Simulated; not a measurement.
## Li_i (void) in CaO (Fm-3m), charge 0

Aim: the structure, spin and electronic states of Li_i (void) in CaO (Fm-3m) with charge 0. The model is a cell of 54 host atoms with 1 Li put in.

Program: an electronic-structure code. Level of theory: plane-wave PAW DFT, r2SCAN; relaxation and single points of a defect supercell. Results are calculated unless marked as measured.

## Step 1: The starting structure

The cell holds 55 atoms: 27 Ca, 27 O and 1 Li. Cell: a = 10.173 Å, b = 10.173 Å, c = 10.173 Å, α = 60.0°, β = 60.0°, γ = 60.0°. It derives from CaO (space group Fm-3m). Nearest the centre at fractional (0.083, 0.750, 0.750): Li55 at 0.00 Å, O54 at 2.08 Å, Ca17 at 2.08 Å, Ca5 at 2.08 Å, O16 at 2.08 Å, O12 at 2.08 Å, Ca13 at 2.08 Å, Ca35 at 2.08 Å.

Coordinates:

```xyz
55
Lattice="0.0000 7.1931 7.1931 7.1931 0.0000 7.1931 7.1931 7.1931 0.0000" Properties=species:S:1:pos:R:3 pbc="T T T"
Ca    0.0000    0.0000    0.0000
O     2.3977    2.3977    2.3977
Ca    2.3977    2.3977    0.0000
O     4.7954    4.7954    2.3977
Ca    4.7954    4.7954    0.0000
O     7.1931    7.1931    2.3977
Ca    2.3977    0.0000    2.3977
O     4.7954    2.3977    4.7954
Ca    4.7954    2.3977    2.3977
O     7.1931    4.7954    4.7954
Ca    7.1931    4.7954    2.3977
O     9.5908    7.1931    4.7954
Ca    4.7954    0.0000    4.7954
O     7.1931    2.3977    7.1931
Ca    7.1931    2.3977    4.7954
O     9.5908    4.7954    7.1931
Ca    9.5908    4.7954    4.7954
O    11.9885    7.1931    7.1931
Ca    0.0000    2.3977    2.3977
O     2.3977    4.7954    4.7954
Ca    2.3977    4.7954    2.3977
O     4.7954    7.1931    4.7954
Ca    4.7954    7.1931    2.3977
O     7.1931    9.5908    4.7954
Ca    2.3977    2.3977    4.7954
O     4.7954    4.7954    7.1931
Ca    4.7954    4.7954    4.7954
O     7.1931    7.1931    7.1931
Ca    7.1931    7.1931    4.7954
O     9.5908    9.5908    7.1931
Ca    4.7954    2.3977    7.1931
O     7.1931    4.7954    9.5908
Ca    7.1931    4.7954    7.1931
O     9.5908    7.1931    9.5908
Ca    9.5908    7.1931    7.1931
O    11.9885    9.5908    9.5908
Ca    0.0000    4.7954    4.7954
O     2.3977    7.1931    7.1931
Ca    2.3977    7.1931    4.7954
O     4.7954    9.5908    7.1931
Ca    4.7954    9.5908    4.7954
O     7.1931   11.9885    7.1931
Ca    2.3977    4.7954    7.1931
O     4.7954    7.1931    9.5908
Ca    4.7954    7.1931    7.1931
O     7.1931    9.5908    9.5908
Ca    7.1931    9.5908    7.1931
O     9.5908   11.9885    9.5908
Ca    4.7954    4.7954    9.5908
O     7.1931    7.1931   11.9885
Ca    7.1931    7.1931    9.5908
O     9.5908    9.5908   11.9885
Ca    9.5908    9.5908    9.5908
O    11.9885   11.9885   11.9885
Li   10.7896    5.9942    5.9942
```

Screening for the image-charge correction: ε∞ = 3.85, ε0 = 16.67, computed on the host (DFPT, PBEsol, on the r2SCAN cell), and a cell off the functional's own equilibrium shifts the ionic part.

The cell's shortest repeat is 10.2 Å.

Spin is on, and the cell's moment is fixed at 1 μB.

## Step 2: Relaxing the atoms, r2SCAN

Random displacements of about 0.05 Å break the site symmetry at the start, so that the relaxation can reach a distorted minimum if there is one. Forces are taken at one point at (¼, ¼, ¼). The electron count is odd, so at least one spin is unpaired; this run locks the moment at 1 μB.

The input, q0_M1.relax/input.yaml:

```yaml
crystal:
  lattice:
    - [0.0, 2.39769239, 2.39769239]
    - [2.39769239, 0.0, 2.39769239]
    - [2.39769239, 2.39769239, 0.0]
  atoms:
    - { symbol: Ca, position: [0.0, 0.0, 0.0] }
    - { symbol: O, position: [0.5, 0.5, 0.5] }
  supercell: [3, 3, 3]
  defects: [{ interstitial: { symbol: Li, position: [0.083333, 0.75, 0.75] } }]
basis:
  ecutwfc: 500
  xc_grid: 2
hamiltonian:
  xc: r2scan
  pseudopotentials: { kind: paw, paw: { folder: soft_1 } }
kpoints:
  mp_grid: { grid: [1, 1, 1], shift: [0.25, 0.25, 0.25] }
magnetization:
  spin_polarized: true
  initial_magnetization: 1
  spin_locking: { lock_magnetization: hard }
scf:
  occupations: { method: fixed }
  max_iter: 60
output:
  forces: true
  charged_corrections: { epsilon: 3.85, static_epsilon: 16.67 }
relax:
  f_tol: 0.02
  max_steps: 80
  random_displacement: { amplitude: 0.05, seed: 1482 }
checkpoint:
  write: "../q0_M1.relax.run"
  compress: false
  write_wavefunctions: true
  write_every: 100000
```

Started as:

```
$ dft run input.yaml --threads 4 --pin off --max-ram 7536MiB --backend cpu --events-out ev --progress --plain --runs-dir out
```

Numbers of over 12 decimals in the logs are rounded to 6 here.

The program printed:

```text
[... repeated set-up lines and file paths are left out, and long positions are rounded to six places ...]
Warning: This run holds its total moment fixed (magnetization.spin_locking.lock_magnetization: hard) and mixes its density by anderson or broyden (scf.mixing.algorithm, typed or taken by auto). [...]
Engine: dft, aarch64-unknown-linux-gnu
Pseudopotentials: kind: paw
Pseudopotential: Ca, paw, valence charge 10, recommended cutoff 500 eV (meta_gga), soft_1/Ca.paw
Pseudopotential: O, paw, valence charge 6, recommended cutoff 500 eV (meta_gga), soft_1/O.paw
Pseudopotential: Li, paw, valence charge 3, recommended cutoff 500 eV (meta_gga), soft_1/Li.paw
Functional definition: r2SCAN
  parameter k0 = 0.174
  parameter k1 = 0.065
  parameter a1 = 4.9479
  exchange = r2scan_x(k0 = k0, k1 = k1, a1 = a1)
  correlation = r2scan_c
Crystal: 55 atoms, lattice volume = 744.345 Å³
Basis set: ecut = 500 eV, 18883 PW (Γ), exchange–correlation on 150×150×150 points (8 copies of the dense FFT grid, shifted against one another)
Bands: 273, of which v1, the nominal top of the filled ones, is band 218 counted from 1 (217 counted from 0)
Symmetry: 1 space group operations
k-points: 1
Non-local potential: Ca, projectors of the file, l = 0: 3, l = 1: 2, l = 2: 2
Non-local potential: O, projectors of the file, l = 0: 2, l = 1: 2, l = 2: 1
Non-local potential: Li, projectors of the file, l = 0: 3, l = 1: 2, l = 2: 1
PAW form: soft (Blöchl's): semilocal exchange-correlation on the pseudo side does not see the compensation charge
PAW frozen core: Ca, regenerated for the run's functional (the file was generated under x = pbe(κ = 0.804, μ = 0.219515), c = pbe(β = 0.066725))
PAW frozen core: O, regenerated for the run's functional (the file was generated under x = pbe(κ = 0.804, μ = 0.219515), c = pbe(β = 0.066725))
PAW one-centre angular grid: Ca, 302 points (default); XC on 160 Gauss nodes
PAW one-centre angular grid: O, 302 points (default); XC on 160 Gauss nodes
PAW one-centre angular grid: Li, 302 points (default); XC on 295 of its mesh's 2161 points in the sphere
Initial density: superposition of atomic densities (chi_scale 0.1, normalization cell, long waves kept (reshape's long-wave potential 0.07 eV rms))
Starting moments: Σ|m| = 1 μB on 55 of 55 sites
Initial wavefunctions: pseudopotential atomic-orbital guess
Functional: x = r2scan, c = r2scan; τ floored in thin density (d = 2e-4 eV/Å³)
SCF iter   1: F=—  HF=-64844.920030 eV  |F-HF|=—  |Δ(HF+E_count)|=         —  Δρ=4.55e-2 (↑4.55e-2 ↓4.47e-2)  dr2=5.45e1  dr2_τ=3.28e-1  dr2_m=1.23e-2  M=1.000 μB ∫|m|=1.010 μB  β_m=1.20  ethr=3.10e-3  ⟨swp⟩=12.0  Hψ=3794  notcnv=0  defer=104
preconditioner: auto → Resta (q_TF=auto, 2.495 Å⁻¹)  ε∞=3.1  [insulator: Δε(μ)=0.031 eV  Ē_g=18.315 eV  n_scr=180 (ndim 8)  ℏωp=26.5 eV  f_vac=0.000  ε∞_Penn≈3.1]
spin=Collinear: Resta preconditioning applied to the charge; magnetization (m = ρ↑ − ρ↓) channel mixes plain (no charge-response kernel on spin).
SCF iter   2: F=—  HF=-64838.775981 eV  |F-HF|=—  |Δ(HF+E_count)|=    6.14e0  Δρ=1.90e-2 (↑1.90e-2 ↓1.90e-2)  dr2=1.14e1  dr2_τ=2.24e-1  dr2_m=7.17e-4  M=1.000 μB ∫|m|=1.054 μB  β_m=1.20  ethr=3.10e-3  ⟨swp⟩=4.0  Hψ=1247  notcnv=0  defer=106  κ⁻¹=1.0e0(r=1)
SCF iter   3: F=—  HF=-64838.432492 eV  |F-HF|=—  |Δ(HF+E_count)|=   3.43e-1  Δρ=1.19e-2 (↑1.18e-2 ↓1.19e-2)  dr2=4.75e0  dr2_τ=4.95e-2  dr2_m=7.49e-5  M=1.000 μB ∫|m|=1.083 μB  β_m=1.20  ethr=2.63e-3  ⟨swp⟩=3.0  Hψ=932  notcnv=0  defer=103  κ⁻¹=3.6e-2(r=2)
SCF iter   4: F=—  HF=-64839.630778 eV  |F-HF|=—  |Δ(HF+E_count)|=    1.20e0  Δρ=4.62e-3 (↑4.62e-3 ↓4.62e-3)  dr2=5.53e-1  dr2_τ=8.85e-3  dr2_m=1.46e-4  M=1.000 μB ∫|m|=1.124 μB  β_m=1.20  ethr=1.09e-3  ⟨swp⟩=3.0  Hψ=892  notcnv=0  defer=107  κ⁻¹=7.0e-3(r=3)
SCF iter   5: F=—  HF=-64839.791310 eV  |F-HF|=—  |Δ(HF+E_count)|=   1.61e-1  Δρ=2.79e-3 (↑2.79e-3 ↓2.79e-3)  dr2=1.32e-1  dr2_τ=3.44e-3  dr2_m=1.37e-5  M=1.000 μB ∫|m|=1.135 μB  β_m=1.20  ethr=1.27e-4  ⟨swp⟩=4.0  Hψ=1022  notcnv=0  defer=107  κ⁻¹=7.5e-4(r=4)
SCF iter   6: F=—  HF=-64839.828879 eV  |F-HF|=—  |Δ(HF+E_count)|=   3.76e-2  Δρ=5.32e-4 (↑5.25e-4 ↓5.32e-4)  dr2=5.47e-3  dr2_τ=1.57e-4  dr2_m=5.21e-5  M=1.000 μB ∫|m|=1.133 μB  β_m=1.20  ethr=3.03e-5  ⟨swp⟩=4.0  Hψ=839  notcnv=0  defer=107  κ⁻¹=8.0e-5(r=5)
SCF iter   7: F=—  HF=-64839.832004 eV  |F-HF|=—  |Δ(HF+E_count)|=   3.13e-3  Δρ=2.76e-4 (↑2.76e-4 ↓2.75e-4)  dr2=1.11e-3  dr2_τ=5.50e-5  dr2_m=4.26e-6  M=1.000 μB ∫|m|=1.132 μB  β_m=1.20  ethr=1.26e-6  ⟨swp⟩=2.5  Hψ=768  notcnv=0  defer=107  κ⁻¹=1.5e-5(r=6)
SCF iter   8: F=—  HF=-64839.833168 eV  |F-HF|=—  |Δ(HF+E_count)|=   1.16e-3  Δρ=1.49e-4 (↑1.45e-4 ↓1.49e-4)  dr2=2.39e-4  dr2_τ=1.51e-5  dr2_m=5.81e-6  M=1.000 μB ∫|m|=1.129 μB  β_m=1.20  ethr=2.54e-7  ⟨swp⟩=2.5  Hψ=886  notcnv=0  defer=107  κ⁻¹=5.6e-6(r=7)
SCF iter   9: F=—  HF=-64839.833531 eV  |F-HF|=—  |Δ(HF+E_count)|=   3.63e-4  Δρ=6.69e-5 (↑6.66e-5 ↓6.69e-5)  dr2=5.35e-5  dr2_τ=2.70e-6  dr2_m=4.37e-7  M=1.000 μB ∫|m|=1.128 μB  β_m=1.20  ethr=5.50e-8  ⟨swp⟩=3.0  Hψ=879  notcnv=0  defer=107  κ⁻¹=8.5e-7(r=8)
SCF iter  10: F=—  HF=-64839.833585 eV  |F-HF|=—  |Δ(HF+E_count)|=   5.34e-5  Δρ=2.62e-5 (↑2.62e-5 ↓2.57e-5)  dr2=9.46e-6  dr2_τ=3.25e-7  dr2_m=1.09e-7  M=1.000 μB ∫|m|=1.128 μB  β_m=1.20  ethr=2.30e-9  ⟨swp⟩=3.5  Hψ=1479  notcnv=0  κ⁻¹=1.4e-6(r=8)
SCF iter  11: F=-64839.833591 eV  HF=-64839.833591 eV  |F-HF|=3.40e-7  |Δ(HF+E_count)|=   5.89e-6  Δρ=6.96e-6 (↑6.54e-6 ↓6.96e-6)  dr2=1.12e-6  dr2_τ=1.34e-8  dr2_m=1.34e-8  M=1.000 μB ∫|m|=1.127 μB  ethr=2.18e-9  ⟨swp⟩=5.0  Hψ=1369  notcnv=0
SCF 1 converged in 11 iterations: F = -64839.833591 eV  dr2 = 1.12e-6
  greatest PAW one-centre occupation: 1.000 electrons in one spin orbital (limit 2), on the Li atom at site 54 (counted from 0), in its partial waves of l = 0
relax step   1: F+E_penalty+E_count = -64839.83359090 eV  Δ(F+E_penalty+E_count) = +0.000e0 eV  max|allowed force component| = 2.466e0 eV/Å  Δτ_max = 0.0000 Å  (11 SCF iters, dr2 threshold 1.00e-5 eV, accepted)
[... the SCF cycles and remarks between the steps are left out from here to the last step ...]
relax step   2: F+E_penalty+E_count = -64841.53651377 eV  Δ(F+E_penalty+E_count) = -1.703e0 eV  max|allowed force component| = 8.855e-1 eV/Å  Δτ_max = 0.1955 Å  (9 SCF iters, dr2 threshold 1.00e-4 eV, accepted)
relax step   3: F+E_penalty+E_count = -64842.12042879 eV  Δ(F+E_penalty+E_count) = -5.839e-1 eV  max|allowed force component| = 1.420e-1 eV/Å  Δτ_max = 0.0832 Å  (7 SCF iters, dr2 threshold 4.90e-5 eV, accepted)
[...]
SCF iter   1: F=—  HF=-64842.134643 eV  |F-HF|=—  |Δ(HF+E_count)|=         —  Δρ=2.36e-4 (↑2.36e-4 ↓1.51e-4)  dr2=1.13e-3  dr2_τ=1.47e-3  dr2_m=5.62e-5  M=1.000 μB ∫|m|=1.130 μB  β_m=1.20  ethr=2.53e-6  ⟨swp⟩=5.0  Hψ=964  notcnv=0  defer=107
SCF iter   2: F=—  HF=-64842.136058 eV  |F-HF|=—  |Δ(HF+E_count)|=   1.42e-3  Δρ=1.86e-4 (↑1.86e-4 ↓1.13e-4)  dr2=9.26e-4  dr2_τ=5.91e-6  dr2_m=1.50e-5  M=1.000 μB ∫|m|=1.130 μB  β_m=1.20  ethr=2.59e-7  ⟨swp⟩=2.0  Hψ=1019  notcnv=0  defer=107  κ⁻¹=1.0e0(r=1)
SCF iter   3: F=—  HF=-64842.136062 eV  |F-HF|=—  |Δ(HF+E_count)|=   3.74e-6  Δρ=1.48e-4 (↑1.48e-4 ↓1.09e-4)  dr2=7.11e-4  dr2_τ=2.88e-6  dr2_m=3.40e-6  M=1.000 μB ∫|m|=1.130 μB  β_m=1.20  ethr=2.13e-7  ⟨swp⟩=2.0  Hψ=634  notcnv=0  defer=98  κ⁻¹=2.4e-2(r=2)
SCF iter   4: F=—  HF=-64842.136014 eV  |F-HF|=—  |Δ(HF+E_count)|=   4.77e-5  Δρ=8.42e-5 (↑5.39e-5 ↓8.42e-5)  dr2=1.76e-4  dr2_τ=1.31e-6  dr2_m=1.99e-6  M=1.000 μB ∫|m|=1.130 μB  β_m=1.20  ethr=1.63e-7  ⟨swp⟩=2.0  Hψ=856  notcnv=0  defer=99  κ⁻¹=7.3e-3(r=3)
SCF iter   5: F=—  HF=-64842.136047 eV  |F-HF|=—  |Δ(HF+E_count)|=   3.26e-5  Δρ=2.00e-5 (↑2.00e-5 ↓1.88e-5)  dr2=1.14e-5  dr2_τ=1.68e-7  dr2_m=2.39e-7  M=1.000 μB ∫|m|=1.130 μB  β_m=1.20  ethr=4.05e-8  ⟨swp⟩=2.5  Hψ=837  notcnv=0  defer=96  κ⁻¹=7.3e-4(r=4)
SCF iter   6: F=—  HF=-64842.137529 eV  |F-HF|=—  |Δ(HF+E_count)|=   1.48e-3  Δρ=1.12e-5 (↑1.06e-5 ↓1.12e-5)  dr2=3.52e-6  dr2_τ=4.19e-8  dr2_m=1.06e-7  M=1.000 μB ∫|m|=1.130 μB  β_m=1.20  ethr=2.63e-9  ⟨swp⟩=2.0  Hψ=850  notcnv=0  defer=96  κ⁻¹=4.7e-4(r=5)
SCF iter   7: F=—  HF=-64842.137530 eV  |F-HF|=—  |Δ(HF+E_count)|=   1.15e-6  Δρ=5.96e-6 (↑5.96e-6 ↓4.99e-6)  dr2=6.76e-7  dr2_τ=1.04e-8  dr2_m=5.34e-8  M=1.000 μB ∫|m|=1.130 μB  β_m=1.20  ethr=8.09e-10  ⟨swp⟩=3.0  Hψ=962  notcnv=0  defer=96  κ⁻¹=3.5e-4(r=6)
SCF iter   8: F=—  HF=-64842.137531 eV  |F-HF|=—  |Δ(HF+E_count)|=   6.11e-7  Δρ=2.62e-6 (↑2.62e-6 ↓2.55e-6)  dr2=1.44e-7  dr2_τ=2.68e-9  dr2_m=6.13e-9  M=1.000 μB ∫|m|=1.130 μB  β_m=1.20  ethr=1.55e-10  ⟨swp⟩=2.0  Hψ=883  notcnv=0  defer=96  κ⁻¹=2.9e-5(r=7)
SCF iter   9: F=—  HF=-64842.137531 eV  |F-HF|=—  |Δ(HF+E_count)|=   9.92e-8  Δρ=1.57e-6 (↑1.57e-6 ↓1.29e-6)  dr2=3.65e-8  dr2_τ=1.01e-9  dr2_m=2.22e-9  M=1.000 μB ∫|m|=1.130 μB  β_m=1.20  ethr=2.30e-11  ⟨swp⟩=3.0  Hψ=1395  notcnv=0  κ⁻¹=1.1e-5(r=8)
SCF iter  10: F=-64842.137531 eV  HF=-64842.137531 eV  |F-HF|=8.51e-10  |Δ(HF+E_count)|=   2.08e-8  Δρ=6.44e-7 (↑6.44e-7 ↓6.34e-7)  dr2=5.89e-9  dr2_τ=2.30e-10  dr2_m=2.47e-10  M=1.000 μB ∫|m|=1.130 μB  ethr=8.39e-12  ⟨swp⟩=3.0  Hψ=1344  notcnv=0
SCF 10 converged in 10 iterations: F = -64842.137531 eV  dr2 = 5.89e-9
relax step  10: F+E_penalty+E_count = -64842.13753075 eV  Δ(F+E_penalty+E_count) = -1.700e-5 eV  max|allowed force component| = 1.108e-2 eV/Å  Δτ_max = 0.0035 Å  (10 SCF iters, accepted)
NSCF: frozen V_eff on 1 k-points
the band table was solved once a step of the walk had ended and its energy, with any forces and stress, was formed, with the checks that follow a solve (2507 applications of the Hamiltonian). They found nothing against the state; [...]
iter 1 solved again at ethr=1.36e-12 eV; its pass at ethr=3.10e-3 eV (dr2=5.90e-9 eV) is discarded
SCF iter   1: F=—  HF=-64842.137531 eV  |F-HF|=—  |Δ(HF+E_count)|=         —  Δρ=6.44e-7 (↑6.44e-7 ↓6.35e-7)  dr2=5.88e-9  dr2_τ=2.29e-10  dr2_m=2.50e-10  M=1.000 μB ∫|m|=1.130 μB  β_m=1.20  ethr=1.36e-12  ⟨swp⟩=2.0  Hψ=1926  notcnv=0
SCF iter   2: F=-64842.137531 eV  HF=-64842.137531 eV  |F-HF|=1.70e-9  |Δ(HF+E_count)|=  5.82e-11  Δρ=4.82e-7 (↑4.82e-7 ↓4.41e-7)  dr2=3.98e-9  dr2_τ=1.10e-10  dr2_m=3.53e-11  M=1.000 μB ∫|m|=1.130 μB  ethr=1.35e-12  ⟨swp⟩=2.0  Hψ=987  notcnv=0
SCF 11 converged in 2 iterations: F = -64842.137531 eV  dr2 = 3.98e-9
NSCF: frozen V_eff on 1 k-points
the band table was solved once a step of the walk had ended and its energy, with any forces and stress, was formed, with the checks that follow a solve (1752 applications of the Hamiltonian). They found nothing against the state; [...]
SCF converged after 2 iterations
Stability not checked: this state was not tested for a lower state beside it, because the mixer in use, unlike msr1, does not test its closes by its own steps (another_mixer; see scf.mixing.algorithm and scf.lower_state_search)
Magnetization: 1.0000 μB (218.0000 up, 217.0000 down)
Absolute magnetization: 1.1316 μB (∫|ρ↑−ρ↓|, with the PAW one-centre terms)
Spin contamination: 0.0003 ħ² per cell (⟨S²⟩ above its minimum at these occupations)
Per-site moments (μB) at R_I (Å): [(0.013545, 0.985300), (-0.00149606, 0.986979), (0.016225, 0.987465), [... 52 left out ...]
Free energy (F): -64842.137531 eV
Harris-Foulkes:  -64842.137531 eV  (|F-HF|=1.70e-9)
Internal energy: -64842.137531 eV  (E = F + TS)
E sigma→0 (E₀):  -64842.137531 eV
Fermi energy:    12.103167 (↑ 12.103167, ↓ 7.384623) eV
--- Per-component energies (eV) ---
  E_band       = -3077.636205
  E_kinetic    = 11554.383869
  E_local      = -24020.744302  (includes V_loc(G=0)·N_el)
  E_nonlocal   = 3797.058018
  E_hartree    = 7973.195238
  E_xc         = -5417.109522
  E_vxc        = -7713.455770  (∫ρ·V_xc dr)
  E_paw        = -27992.741690  (= ΣΔE_a)
  E_vpaw       = -3114.583704  (= ΣTr[D̂ρ^β])
  E_aug_tail   = 0.007313  (compensation charges beyond the density's cutoff)
  E_vtau       = 473.307872  (kinetic-family band-sum trace: ∫τ·v_τ [+ j·A + Jᵃ·Aᵃ] dr)
  E_ewald      = -30729.366075
  E_core_change = -6.820380  (= ΣΔE_core)
  E_smearing   = -0.000000  (= −TS)
  E_closure    = 0.000000  (closes the sum)
  Σ components = -64842.137531   (vs F -64842.137531, Δ=0.00e0)
--- Forces (eV/Å), atoms counted from 1 ---
  atom   1  Ca     0.00389912    -0.00080917    -0.00383959
  atom   2  O     -0.00342293     0.00378378    -0.00150087
  [... 2 atoms left out ...]
  atom   5  Ca     0.00650332     0.00224411    -0.00652146
  [... 6 atoms left out ...]
  atom  12  O      0.00004247     0.00772655    -0.00551976
  atom  13  Ca     0.00402166    -0.00276985    -0.00397828
  [... 2 atoms left out ...]
  atom  16  O      0.00166025    -0.00229397    -0.00543305
  atom  17  Ca     0.00461059    -0.00063201     0.00526691
  atom  18  O     -0.00281664     0.00085637    -0.00307906
  [... 16 atoms left out ...]
  atom  35  Ca    -0.00696931    -0.00673423     0.00747065
  [... 12 atoms left out ...]
  atom  48  O     -0.00335400     0.00198958    -0.00153921
  [... 5 atoms left out ...]
  atom  54  O     -0.00546688    -0.00290456     0.00053388
  atom  55  Li     0.00149817     0.00564886     0.00509263
  max |Σ_I F_I| component: 6.49e-2 eV/Å
--- Band table (eV) ---
  k-point 0 ↑: bands = ["-37.9425", "-31.5236", "-31.4884", "-31.4868", [... 265 left out ...] "15.8927", "15.9023", "15.9604", "15.9737"]
  k-point 0 ↓: bands = ["-37.9411", "-31.5022", "-31.4671", "-31.4648", [... 265 left out ...] "15.9268", "15.9315", "16.0047", "16.0080"]
--- Relaxed structure (10 steps of the walk, 10 accepted, 0 SCFs on fresh bases) ---
  F+E_penalty+E_count = -64842.13753075 eV   max|allowed force component| = 1.108e-2 eV/Å
  atoms:
    - { symbol: Ca, position: [-3.088859901417411e-5, -0.000765, 0.000965] }
    - { symbol: O, position: [0.167126, 0.166704, 0.166857] }
    [... 2 atoms left out ...]
    - { symbol: Ca, position: [-0.007885, 0.025372, 0.657833] }
    [... 6 atoms left out ...]
    - { symbol: O, position: [0.161390, 0.515782, 0.828429] }
    - { symbol: Ca, position: [-0.007665, 0.657425, 0.025561] }
    [... 2 atoms left out ...]
    - { symbol: O, position: [0.162502, 0.826969, 0.516374] }
    - { symbol: Ca, position: [-0.007546, 0.657540, 0.658843] }
    - { symbol: O, position: [0.161834, 0.827726, 0.828439] }
    [... 16 atoms left out ...]
    - { symbol: Ca, position: [0.358833, 0.657195, 0.659289] }
    [... 12 atoms left out ...]
    - { symbol: O, position: [0.833127, 0.498377, 0.833709] }
    [... 5 atoms left out ...]
    - { symbol: O, position: [0.849853, 0.827808, 0.828278] }
    - { symbol: Li, position: [0.083409, 0.750367, 0.750260] }
```

Elapsed: 6.6 min, on 4 threads of Arm Neoverse V1, shared host; peak memory 3.2 GiB.

Step by step:

```csv
step,energy less that of the first step (eV),largest force component (eV/Å)
1,0.0000,2.4664
2,-1.7029,0.8855
3,-2.2868,0.1420
4,-2.2994,0.0787
5,-2.3029,0.0485
6,-2.3035,0.0203
7,-2.3039,0.0035
8,-2.3039,0.0027
9,-2.3039,0.0032
10,-2.3039,0.0111
```

The atoms that moved most (Å, from the sites as typed, ahead of the random displacement, the mean shift of all atoms taken out):

```csv
atom,dx,dy,dz,length
Ca5,0.120,-0.128,0.126,0.216
Ca13,0.118,0.121,-0.122,0.209
Ca17,-0.121,-0.118,-0.120,0.207
Ca35,-0.120,0.123,0.115,0.207
O12,0.079,-0.081,0.075,0.136
O16,0.073,0.080,-0.076,0.132
O54,-0.075,0.075,0.079,0.132
O18,-0.075,-0.077,-0.075,0.131
```

The largest force component ends at 0.0111 eV/Å, within the tolerance of 0.02 eV/Å. The energy fell by 2.30 eV, counted from the randomly displaced start.

Neighbours of Li55 at the end:

```csv
atom,distance (Å)
O54,1.940
O16,1.943
O18,1.943
O12,1.948
Ca5,2.284
Ca17,2.286
Ca13,2.287
Ca35,2.288
```

(Continued in part 2 of 2.)

[Logs are printed without paths, hosts, clocks, repeated set-up lines and the standing remarks that a program may print on its own settings, such as how far it seeks lower states.]

[Hosts, paths, dates, database ids (printed as entryN), source tags and the programs' standing remarks are cut or masked in the printed files.]

[A defect's name tells the site on which it was built; relaxed atoms can leave that site.]

[For some hosts the program warned that the k-mesh of the response run may be too coarse for force constants and the static dielectric constant; such warnings are not shown here.]
